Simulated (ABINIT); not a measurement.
Related calculations, starting from SnSe2 (P-3m1).

```
Sn Se
1.0
     3.81100    0.00000    0.00000
    -1.90550    3.30042    0.00000
     0.00000    0.00000    6.13600
Sn Se
1 2
Direct
  0.00000 0.00000 0.00000
  0.33333 0.66667 0.24900
  0.66667 0.33333 0.75100
```

The cell and positions come from the Crystallography Open Database and are kept as given unless a step says otherwise.

G0W0 on LDA (3×3×2 mesh, Godby-Needs plasmon pole), bands and screening cutoff raised together. Program: ABINIT 10.8.3.

```tsv
run	1000 / bands	G0W0 gap (eV)
427 bands, screening to 274.8 eV	2.342	1.576
305 bands, screening to 214.4 eV	3.279	1.572
153 bands, screening to 123.5 eV	6.536	1.547
112 bands, screening to 93.3 eV	8.929	1.522
84 bands, screening to 68.6 eV	11.9	1.483
```

Question: Fit the values against 1000 / bands by a straight line and predict the withheld run, 217 bands, screening to 164.9 eV (1000 / bands = 4.608). How good is the prediction?

Least squares: the means are x = 6.598 and y = 1.540 eV; Σ(x − x̄)(y − ȳ) = -0.6043 and Σ(x − x̄)² = 62.73, so the slope is -0.009634.

G0W0: 1.604 −0.00963 x eV, with an r.m.s. residual of 0.005 eV. It predicts 1.559 eV; the run gave 1.566 eV, a miss of +0.007 eV, 8 % of the range of the series. The prediction is good.

With all rows in place the slope between neighbours lies between -0.0131 and -0.00427, so the series is no line and its intercept is not to be trusted; the two rows nearest to it give 1.586 eV.

Limits: not at the basis limit; mesh may overstate the screening; no spin-orbit coupling; coarse k mesh.

Measured cost of this study's runs, whether or not they are used above (ABINIT, LDA, SnSe2, 3 atoms, cutoff 48 Ha), on shared hosts:

| run | k-mesh | bands | screening cutoff | frequencies | hardware | wall time |
| --- | --- | --- | --- | --- | --- | --- |
| SCF | 6×6×4 | – | – | – | 8 MPI ranks of Arm Neoverse V2 | 41 s |
| states at fixed density | 3×3×2 | 469 | – | – | 6 MPI ranks of Arm Neoverse V2 | 4.5 min |
| screening | 3×3×2 | 84 | 2.5 Ha | plasmon pole | 8 MPI ranks of Arm Neoverse V2 | 14 s |
| G0W0 self-energy | 3×3×2 | 84 | 2.5 Ha | plasmon pole | 8 MPI ranks of Arm Neoverse V2 | 3.9 s |
| screening | 3×3×2 | 112 | 3.4 Ha | plasmon pole | 8 MPI ranks of Arm Neoverse V2 | 19 s |
| G0W0 self-energy | 3×3×2 | 112 | 3.4 Ha | plasmon pole | 8 MPI ranks of Arm Neoverse V2 | 4.3 s |
| screening | 3×3×2 | 153 | 4.5 Ha | plasmon pole | 8 MPI ranks of Arm Neoverse V2 | 30 s |
| G0W0 self-energy | 3×3×2 | 153 | 4.5 Ha | plasmon pole | 8 MPI ranks of Arm Neoverse V2 | 6.2 s |
| screening | 3×3×2 | 217 | 6.1 Ha | plasmon pole | 8 MPI ranks of Arm Neoverse V2 | 62 s |
| G0W0 self-energy | 3×3×2 | 217 | 6.1 Ha | plasmon pole | 8 MPI ranks of Arm Neoverse V2 | 12 s |
| screening | 3×3×2 | 305 | 7.9 Ha | plasmon pole | 8 MPI ranks of Arm Neoverse V2 | 2 min |
| G0W0 self-energy | 3×3×2 | 305 | 7.9 Ha | plasmon pole | 8 MPI ranks of Arm Neoverse V2 | 28 s |
| screening | 3×3×2 | 427 | 10.1 Ha | plasmon pole | 8 MPI ranks of Arm Neoverse V2 | 4.3 min |
| G0W0 self-energy | 3×3×2 | 427 | 10.1 Ha | plasmon pole | 8 MPI ranks of Arm Neoverse V2 | 73 s |

Each time is that of one step. Some steps read the files of earlier runs, which need not all be listed here.

[Paths, hosts, dates, memory and timing lines, banners, echoed tables and standing remarks are left out of the program output.]

[Logs are printed without paths, hosts, clocks, repeated set-up lines and the standing remarks that a program may print on its own settings, such as how far it seeks lower states.]

[Runs of the session that timed out or met a known fault of the program may be left out.]

[Hosts, paths, dates, database ids (printed as entryN), source tags and the programs' standing remarks are cut or masked in the printed files.]

[G0W0 gaps are taken among the corrected bands and points alone; a level outside them can change the order at an edge.]

[Where the unnamed code stands beside ABINIT at settings called matched, ABINIT's density can come from a denser mesh and the files from another edition; pairs whose starting gaps differed by over 0.03 eV were left out, so agreement reads better than it is.]
